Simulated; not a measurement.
# The substitutional impurity F_N in Si3N4 (P6_3/m) at charge +2

Aim: the structure, spin and electronic states of F_N in Si3N4 (P6_3/m) with charge +2. The model is a cell of 126 host atoms with 1 N taken out and 1 F put in.

Main program and level: unnamed code; plane-wave PAW DFT, PBEsol; relaxation and single points of a defect supercell at fixed charge in a uniform background.

### Step 1. The structure

The cell holds 126 atoms: 54 Si, 71 N and 1 F. Cell: a = 13.206 Å, b = 13.206 Å, c = 8.731 Å, α = 90.0°, β = 90.0°, γ = 120.0°. It derives from Si3N4 (space group P6_3/m). Nearest the centre at fractional (0.576, 0.453, 0.583): F83 at 0.00 Å, Si101 at 1.74 Å, Si59 at 1.74 Å, Si56 at 1.74 Å, N62 at 2.78 Å, N123 at 2.82 Å, N81 at 2.82 Å, N116 at 2.82 Å. The cell carries charge +2.

Known beforehand: the electronic dielectric constant, (4.29, 4.29, 4.37), and the static one, (8.29, 8.29, 8.25), from a response run on this crystal (DFPT, PBEsol) at that run's own cell.

The cell's shortest repeat is 8.7 Å.

### Step 2. Relaxing the atoms, PBEsol

Each atom starts 0.05 Å or so off its site in a random direction: a symmetric start keeps its symmetry, and would miss off-centre moves and Jahn–Teller distortions. Forces are taken at one point at (¼, ¼, ¼). The cell holds 2 electrons fewer than the neutral one, with a uniform background that keeps it neutral on the whole.

qp2.relax/input.yaml

```yaml
crystal:
  lattice:
    - [11.43668588, 6.60297367, 0.0]
    - [-11.43668588, 6.60297367, 0.0]
    - [0.0, 0.0, 2.91025578]
  atoms:
    - { symbol: Si, position: [0.01950046, 0.80655545, 0.75] }
    - { symbol: Si, position: [0.3528338, 0.47322211, 0.75] }
    - { symbol: Si, position: [0.68616713, 0.13988878, 0.75] }
    - { symbol: Si, position: [0.21294502, 0.01950046, 0.25] }
    - { symbol: Si, position: [0.54627835, 0.68616713, 0.25] }
    - { symbol: Si, position: [0.87961168, 0.3528338, 0.25] }
    - { symbol: Si, position: [0.13988878, 0.45372165, 0.25] }
    - { symbol: Si, position: [0.47322211, 0.12038832, 0.25] }
    - { symbol: Si, position: [0.80655545, 0.78705498, 0.25] }
    - { symbol: Si, position: [0.19344455, 0.21294502, 0.75] }
    - { symbol: Si, position: [0.52677789, 0.87961168, 0.75] }
    - { symbol: Si, position: [0.86011122, 0.54627835, 0.75] }
    - { symbol: Si, position: [0.12038832, 0.6471662, 0.75] }
    - { symbol: Si, position: [0.45372165, 0.31383287, 0.75] }
    - { symbol: Si, position: [0.78705498, 0.98049954, 0.75] }
    - { symbol: Si, position: [0.31383287, 0.86011122, 0.25] }
    - { symbol: Si, position: [0.6471662, 0.52677789, 0.25] }
    - { symbol: Si, position: [0.98049954, 0.19344455, 0.25] }
    - { symbol: "N", position: [0.0, 0.66666667, 0.75] }
    - { symbol: "N", position: [0.33333333, 0.33333333, 0.75] }
    - { symbol: "N", position: [0.66666667, 0.0, 0.75] }
    - { symbol: "N", position: [0.0, 0.33333333, 0.25] }
    - { symbol: "N", position: [0.33333333, 0.0, 0.25] }
    - { symbol: "N", position: [0.66666667, 0.66666667, 0.25] }
    - { symbol: "N", position: [0.21345843, 0.45653274, 0.75] }
    - { symbol: "N", position: [0.54679176, 0.12319941, 0.75] }
    - { symbol: "N", position: [0.8801251, 0.78986608, 0.75] }
    - { symbol: "N", position: [0.09025902, 0.8801251, 0.25] }
    - { symbol: "N", position: [0.42359235, 0.54679176, 0.25] }
    - { symbol: "N", position: [0.75692569, 0.21345843, 0.25] }
    - { symbol: "N", position: [0.12319941, 0.57640765, 0.25] }
    - { symbol: "N", position: [0.45653274, 0.24307431, 0.25] }
    - { symbol: "N", position: [0.78986608, 0.90974098, 0.25] }
    - { symbol: "N", position: [0.21013392, 0.09025902, 0.75] }
    - { symbol: "N", position: [0.54346726, 0.75692569, 0.75] }
    - { symbol: "N", position: [0.87680059, 0.42359235, 0.75] }
    - { symbol: "N", position: [0.1198749, 0.21013392, 0.25] }
    - { symbol: "N", position: [0.45320824, 0.87680059, 0.25] }
    - { symbol: "N", position: [0.78654157, 0.54346726, 0.25] }
    - { symbol: "N", position: [0.24307431, 0.78654157, 0.75] }
    - { symbol: "N", position: [0.57640765, 0.45320824, 0.75] }
    - { symbol: "N", position: [0.90974098, 0.1198749, 0.75] }
  supercell: [1, 1, 3]
  defects: [{ substitution: { at: 82, symbol: F } }]
total_charge: 2
basis:
  ecutwfc: 420
  xc_grid: 2
hamiltonian:
  xc: pbesol
  pseudopotentials: { kind: paw, paw: { folder: soft_1 }, xc_functional: pbe }
kpoints:
  mp_grid: { grid: [1, 1, 1], shift: [0.25, 0.25, 0.25] }
scf:
  occupations: { method: fixed }
  max_iter: 100
output:
  forces: true
  charged_corrections: { epsilon: [4.29, 4.29, 4.37], static_epsilon: [8.29, 8.29, 8.25] }
relax:
  f_tol: 0.02
  max_steps: 80
  random_displacement: { amplitude: 0.05, seed: 9580 }
checkpoint:
  write: "../qp2.relax.run"
  compress: false
  write_wavefunctions: true
  write_every: 100000
```

Run with:

```
> dft run input.yaml --threads 8 --pin off --max-ram 22609MiB --backend cpu --events-out ev --progress --plain --runs-dir out
```

Numbers of over 12 decimals in the logs are rounded to 6 here.

The log of the run:

```text
[... repeated set-up lines and file paths are left out, and long positions are rounded to six places ...]
Engine: dft, aarch64-unknown-linux-gnu
Pseudopotentials: kind: paw
Pseudopotential: Si, paw, valence charge 4, recommended cutoff 420 eV (normal), soft_1/Si.paw
Pseudopotential: N, paw, valence charge 5, recommended cutoff 420 eV (normal), soft_1/N.paw
Pseudopotential: F, paw, valence charge 7, recommended cutoff 420 eV (normal), soft_1/F.paw
Functional definition: PBEsol
  exchange = pbesol_x
  correlation = pbesol_c
Crystal: 126 atoms, lattice volume = 1318.628 Å³
Basis set: ecut = 420 eV, 25805 PW (Γ), exchange–correlation on 180×180×120 points (8 copies of the dense FFT grid, shifted against one another)
Bands: 414, of which v1, the nominal top of the filled ones, is band 288 counted from 1 (287 counted from 0)
Symmetry: 1 space group operations
k-points: 1
Non-local potential: Si, projectors of the file, l = 0: 2, l = 1: 2, l = 2: 1
Non-local potential: N, projectors of the file, l = 0: 2, l = 1: 2, l = 2: 1
Non-local potential: F, projectors of the file, l = 0: 2, l = 1: 2, l = 2: 1
PAW form: soft (Blöchl's): semilocal exchange-correlation on the pseudo side does not see the compensation charge
PAW frozen core: Si, regenerated for the run's functional, and the local potential with it (the file was generated under x = pbe(κ = 0.804, μ = 0.219515), c = pbe(β = 0.066725))
PAW frozen core: N, regenerated for the run's functional, and the local potential with it (the file was generated under x = pbe(κ = 0.804, μ = 0.219515), c = pbe(β = 0.066725))
PAW frozen core: F, regenerated for the run's functional, and the local potential with it (the file was generated under x = pbe(κ = 0.804, μ = 0.219515), c = pbe(β = 0.066725))
PAW one-centre angular grid: Si, 110 points (default); XC on 64 Gauss nodes
PAW one-centre angular grid: N, 110 points (default); XC on 64 Gauss nodes
PAW one-centre angular grid: F, 110 points (default); XC on 64 Gauss nodes
Initial density: superposition of atomic densities (chi_scale 0.1, normalization cell, long waves kept (reshape's long-wave potential 0.56 eV rms))
Initial wavefunctions: pseudopotential atomic-orbital guess
Functional: x = pbesol(κ = 0.804, μ = 0.123457), c = pbesol(β = 0.046)
SCF iter   1: F=—  HF=-61517.942597 eV  |F-HF|=—  |Δ(HF+E_count)|=         —  Δρ=1.61e-1  dr2=3.97e2  ethr=3.10e-3  ⟨swp⟩=6.0  Hψ=1648  notcnv=0  defer=121
preconditioner: auto → Resta (q_TF=auto, 2.377 Å⁻¹)  ε∞=3.5  [insulator: Δε(μ)=2.697 eV  Ē_g=15.405 eV  n_scr=282 (ndim 8)  ℏωp=24.5 eV  f_vac=0.010  ε∞_Penn≈3.5]
SCF iter   2: F=—  HF=-61402.125825 eV  |F-HF|=—  |Δ(HF+E_count)|=    1.16e2  Δρ=5.63e-2  dr2=2.92e1  ethr=3.10e-3  ⟨swp⟩=5.0  Hψ=942  notcnv=0  defer=124
SCF iter   3: F=—  HF=-61395.579614 eV  |F-HF|=—  |Δ(HF+E_count)|=    6.55e0  Δρ=2.60e-2  dr2=6.55e0  ethr=3.10e-3  ⟨swp⟩=7.0  Hψ=1368  notcnv=0  defer=123
SCF iter   4: F=—  HF=-61394.264317 eV  |F-HF|=—  |Δ(HF+E_count)|=    1.32e0  Δρ=9.79e-3  dr2=8.40e-1  ethr=1.14e-3  ⟨swp⟩=7.0  Hψ=1153  notcnv=0  defer=124
SCF iter   5: F=—  HF=-61394.105736 eV  |F-HF|=—  |Δ(HF+E_count)|=   1.59e-1  Δρ=1.86e-3  dr2=5.24e-2  ethr=1.46e-4  ⟨swp⟩=6.0  Hψ=718  notcnv=0  defer=124
SCF iter   6: F=—  HF=-61394.133008 eV  |F-HF|=—  |Δ(HF+E_count)|=   2.73e-2  Δρ=6.70e-4  dr2=7.63e-3  ethr=9.10e-6  ⟨swp⟩=5.0  Hψ=586  notcnv=0  defer=124
SCF iter   7: F=—  HF=-61394.137382 eV  |F-HF|=—  |Δ(HF+E_count)|=   4.37e-3  Δρ=3.91e-4  dr2=2.45e-3  ethr=1.33e-6  ⟨swp⟩=3.0  Hψ=706  notcnv=0  defer=124
SCF iter   8: F=—  HF=-61394.138524 eV  |F-HF|=—  |Δ(HF+E_count)|=   1.14e-3  Δρ=9.54e-5  dr2=1.66e-4  ethr=4.25e-7  ⟨swp⟩=2.0  Hψ=581  notcnv=0  defer=124
SCF iter   9: F=—  HF=-61394.138788 eV  |F-HF|=—  |Δ(HF+E_count)|=   2.64e-4  Δρ=5.64e-5  dr2=4.42e-5  ethr=2.89e-8  ⟨swp⟩=2.0  Hψ=579  notcnv=0  defer=124
SCF iter  10: F=-61394.138801 eV  HF=-61394.138803 eV  |F-HF|=1.59e-6  |Δ(HF+E_count)|=   1.42e-5  Δρ=2.15e-5  dr2=6.09e-6  ethr=1.74e-9  ⟨swp⟩=3.0  Hψ=1461  notcnv=0
SCF 1 converged in 10 iterations: F = -61394.138801 eV  dr2 = 6.09e-6
  greatest PAW one-centre occupation: 0.932 electrons in one spin orbital (limit 2), on the F atom at site 82 (counted from 0), in its partial waves of l = 0
relax step   1: F+E_penalty+E_count = -61394.13880094 eV  Δ(F+E_penalty+E_count) = +0.000e0 eV  max|allowed force component| = 6.880e0 eV/Å  Δτ_max = 0.0000 Å  (10 SCF iters, dr2 threshold 1.00e-5 eV, accepted)
[... the SCF cycles and remarks between the steps are left out from here to the last step ...]
relax step   2: F+E_penalty+E_count = -61398.65532588 eV  Δ(F+E_penalty+E_count) = -4.517e0 eV  max|allowed force component| = 4.256e0 eV/Å  Δτ_max = 0.1009 Å  (6 SCF iters, dr2 threshold 1.00e-4 eV, accepted)
relax step   3: F+E_penalty+E_count = -61401.13561638 eV  Δ(F+E_penalty+E_count) = -2.480e0 eV  max|allowed force component| = 1.118e0 eV/Å  Δτ_max = 0.1795 Å  (7 SCF iters, dr2 threshold 1.00e-4 eV, accepted)
relax step   4: F+E_penalty+E_count = -61401.42959141 eV  Δ(F+E_penalty+E_count) = -2.940e-1 eV  max|allowed force component| = 9.240e-1 eV/Å  Δτ_max = 0.2000 Å  (6 SCF iters, dr2 threshold 8.62e-5 eV, accepted)
relax step   5: F+E_penalty+E_count = -61401.76889176 eV  Δ(F+E_penalty+E_count) = -3.393e-1 eV  max|allowed force component| = 8.904e-1 eV/Å  Δτ_max = 0.1952 Å  (6 SCF iters, dr2 threshold 5.89e-5 eV, accepted)
relax step   6: F+E_penalty+E_count = -61401.97533168 eV  Δ(F+E_penalty+E_count) = -2.064e-1 eV  max|allowed force component| = 5.405e-1 eV/Å  Δτ_max = 0.1950 Å  (5 SCF iters, dr2 threshold 1.00e-4 eV, accepted)
relax step   7: F+E_penalty+E_count = -61402.01250105 eV  Δ(F+E_penalty+E_count) = -3.717e-2 eV  max|allowed force component| = 7.372e-2 eV/Å  Δτ_max = 0.0346 Å  (5 SCF iters, dr2 threshold 1.00e-4 eV, accepted)
SCF iter   1: F=—  HF=-61402.015574 eV  |F-HF|=—  |Δ(HF+E_count)|=         —  Δρ=4.81e-4  dr2=2.57e-3  ethr=4.55e-6  ⟨swp⟩=5.0  Hψ=794  notcnv=0  defer=124
SCF iter   2: F=—  HF=-61402.014870 eV  |F-HF|=—  |Δ(HF+E_count)|=   7.04e-4  Δρ=2.49e-4  dr2=6.22e-4  ethr=4.46e-7  ⟨swp⟩=3.0  Hψ=740  notcnv=0  defer=124
SCF iter   3: F=—  HF=-61402.014670 eV  |F-HF|=—  |Δ(HF+E_count)|=   2.00e-4  Δρ=6.69e-5  dr2=4.24e-5  ethr=1.08e-7  ⟨swp⟩=3.0  Hψ=578  notcnv=0  defer=122
SCF iter   4: F=—  HF=-61402.013936 eV  |F-HF|=—  |Δ(HF+E_count)|=   7.35e-4  Δρ=1.96e-5  dr2=4.03e-6  ethr=7.36e-9  ⟨swp⟩=3.0  Hψ=616  notcnv=0  defer=122
SCF iter   5: F=—  HF=-61402.013936 eV  |F-HF|=—  |Δ(HF+E_count)|=   5.53e-8  Δρ=5.55e-6  dr2=4.66e-7  ethr=6.99e-10  ⟨swp⟩=3.0  Hψ=569  notcnv=0  defer=122
SCF iter   6: F=-61402.013936 eV  HF=-61402.013936 eV  |F-HF|=1.19e-8  |Δ(HF+E_count)|=   2.54e-8  Δρ=2.50e-6  dr2=7.48e-8  ethr=1.74e-11  ⟨swp⟩=5.0  Hψ=1319  notcnv=0
SCF 8 converged in 6 iterations: F = -61402.013936 eV  dr2 = 7.48e-8
relax step   8: F+E_penalty+E_count = -61402.01393554 eV  Δ(F+E_penalty+E_count) = -1.434e-3 eV  max|allowed force component| = 1.505e-2 eV/Å  Δτ_max = 0.0085 Å  (6 SCF iters, accepted)
NSCF: frozen V_eff on 1 k-points
the band table was solved once a step of the walk had ended and its energy, with any forces and stress, was formed, with the checks that follow a solve (2170 applications of the Hamiltonian). They found nothing against the state; [...]
SCF converged after 6 iterations
Free energy (F): -61402.013936 eV
Harris-Foulkes:  -61402.013936 eV  (|F-HF|=1.19e-8)
Internal energy: -61402.013936 eV  (E = F + TS)
E sigma→0 (E₀):  -61402.013936 eV
Fermi energy:    7.936076 eV
--- Per-component energies (eV) ---
  E_band       = 420.814527
  E_kinetic    = 11989.012846
  E_local      = -18767.840998  (includes V_loc(G=0)·N_el)
  E_nonlocal   = 3718.535319
  E_hartree    = 6629.181114
  E_xc         = -7371.295181
  E_vxc        = -8129.189883  (∫ρ·V_xc dr)
  E_paw        = -35867.669430  (= ΣΔE_a)
  E_vpaw       = -1648.129279  (= ΣTr[D̂ρ^β])
  E_aug_tail   = 0.064432  (compensation charges beyond the density's cutoff)
  E_ewald      = -21735.743774
  E_core_change = 3.741736  (= ΣΔE_core)
  E_smearing   = -0.000000  (= −TS)
  E_closure    = 0.000000  (closes the sum)
  E_deformation_potential = 32.526611  (in the stress; not in F)
  Σ components = -61402.013936   (vs F -61402.013936, Δ=0.00e0)
--- Forces (eV/Å), atoms counted from 1 ---
  atom   1  Si    -0.00102858    -0.00139590    -0.00151194
  atom   2  Si    -0.00165614     0.00049574    -0.00076499
  [... 53 atoms left out ...]
  atom  56  Si     0.00226177    -0.00023098    -0.00227550
  [... 2 atoms left out ...]
  atom  59  Si     0.00819660    -0.00004120    -0.00018885
  [... 2 atoms left out ...]
  atom  62  N      0.00446598     0.00698689     0.00034640
  [... 11 atoms left out ...]
  atom  74  N      0.00065525    -0.00830696     0.00331134
  [... 6 atoms left out ...]
  atom  81  N      0.00306178     0.00366989    -0.00214826
  [... 1 atom left out ...]
  atom  83  F     -0.01504719    -0.00850363    -0.00113666
  [... 17 atoms left out ...]
  atom 101  Si     0.00841804    -0.00157222    -0.00117702
  [... 6 atoms left out ...]
  atom 108  N     -0.00369297     0.00524630     0.00473725
  [... 7 atoms left out ...]
  atom 116  N     -0.00123744    -0.00785452    -0.00264522
  [... 6 atoms left out ...]
  atom 123  N      0.00461692     0.00560169     0.00274593
  [... 3 atoms left out ...]
  max |Σ_I F_I| component: 1.88e-4 eV/Å
--- Charged-cell corrections in eV (Makov–Payne, q = +2.000 e, ε = [8.290, 8.290, 8.250]) ---
  F (periodic)     = -61402.013936  (uncorrected; the corrections below are reported, never added to it)
  E_corr1          = +0.873158  (monopole, q²α_M/2ε̄L, of the cell on which ε is isotropic)
  F Makov-Payne    = -61401.140778  (F + E_corr1; no measured alignment; for a localised charge, not one spread in a band: unchecked)
  no potential alignment in this run, which stands beside a crystal: run the host's input off dft write-host-input, and read the two finished runs by dft place-levels (neither reads a slab, a wire or a sheet, whose cell leaves a vacuum)
--- Band table (eV) ---
  k-point 0: bands = ["-18.6845", "-10.0387", "-9.7600", "-9.5860", [... 406 left out ...] "17.0962", "17.1376", "17.1616", "17.1890"]
--- Relaxed structure (8 steps of the walk, 8 accepted, 0 SCFs on fresh bases) ---
  F+E_penalty+E_count = -61402.01393554 eV   max|allowed force component| = 1.505e-2 eV/Å
  atoms:
    - { symbol: Si, position: [0.020422, 0.808326, 0.249798] }
    - { symbol: Si, position: [0.352724, 0.472281, 0.249716] }
    [... 53 atoms left out ...]
    - { symbol: Si, position: [0.387253, 0.244483, 0.582993] }
    [... 2 atoms left out ...]
    - { symbol: Si, position: [0.656358, 0.536221, 0.401948] }
    [... 2 atoms left out ...]
    - { symbol: N, position: [0.326318, 0.330445, 0.582986] }
    [... 11 atoms left out ...]
    - { symbol: N, position: [0.452985, 0.237869, 0.417157] }
    [... 6 atoms left out ...]
    - { symbol: N, position: [0.787268, 0.542626, 0.416761] }
    [... 1 atom left out ...]
    - { symbol: F, position: [0.591435, 0.466897, 0.582985] }
    [... 17 atoms left out ...]
    - { symbol: Si, position: [0.656364, 0.536228, 0.764034] }
    [... 6 atoms left out ...]
    - { symbol: N, position: [0.667728, 0.668531, 0.747828] }
    [... 7 atoms left out ...]
    - { symbol: N, position: [0.452992, 0.237865, 0.748811] }
    [... 6 atoms left out ...]
    - { symbol: N, position: [0.787263, 0.542624, 0.749213] }
    [... 3 atoms left out ...]
```

The job ended after 2.3 min (8 threads of Arm Neoverse V2, shared host; peak memory 3.1 GiB).

The steps of the relaxation:

```
step  energy less that of the first step (eV)  largest force component (eV/Å)
   1                                   0.0000                          6.8798
   2                                  -4.5165                          4.2563
   3                                  -6.9968                          1.1180
   4                                  -7.2908                          0.9240
   5                                  -7.6301                          0.8904
   6                                  -7.8365                          0.5405
   7                                  -7.8737                          0.0737
   8                                  -7.8751                          0.0150
```

The atoms that moved most (Å, from the sites as typed, ahead of the random displacement, the mean shift of all atoms taken out):

```
 atom      dx      dy      dz  length
 Si56   0.028  -0.895   0.000   0.895
  N76   0.068   0.275   0.000   0.284
  F83   0.011   0.191   0.000   0.192
Si101  -0.008   0.125   0.126   0.177
 Si59  -0.008   0.125  -0.125   0.177
 Si52  -0.154  -0.047   0.000   0.161
  N62  -0.052  -0.064   0.000   0.082
 N121  -0.012  -0.071   0.018   0.074
```

The largest force component ends at 0.0150 eV/Å, within the tolerance of 0.02 eV/Å. The energy fell by 7.88 eV, counted from the randomly displaced start.

Neighbours of F83 at the end:

```
 atom  distance (Å)
 Si59         1.813
Si101         1.813
 N123         2.685
  N81         2.685
 N108         2.738
  N66         2.738
 Si56         2.825
 N125         2.899
  N41         2.899
```

Among the bonds that opened: Si56–F83 1.74 to 2.82 Å.

Among the atoms that came to bonding distance: Si56–Si52 2.53 Å (from 3.00); Si56–N76 1.92 Å (from 3.09).

(Part 1 of 2 ends here.)

[Logs are printed without paths, hosts, clocks, repeated set-up lines and the standing remarks that a program may print on its own settings, such as how far it seeks lower states.]

[Hosts, paths, dates, database ids (printed as entryN), source tags and the programs' standing remarks are cut or masked in the printed files.]

[A defect's name tells the site on which it was built; relaxed atoms can leave that site.]

[For some hosts the program warned that the k-mesh of the response run may be too coarse for force constants and the static dielectric constant; such warnings are not shown here.]
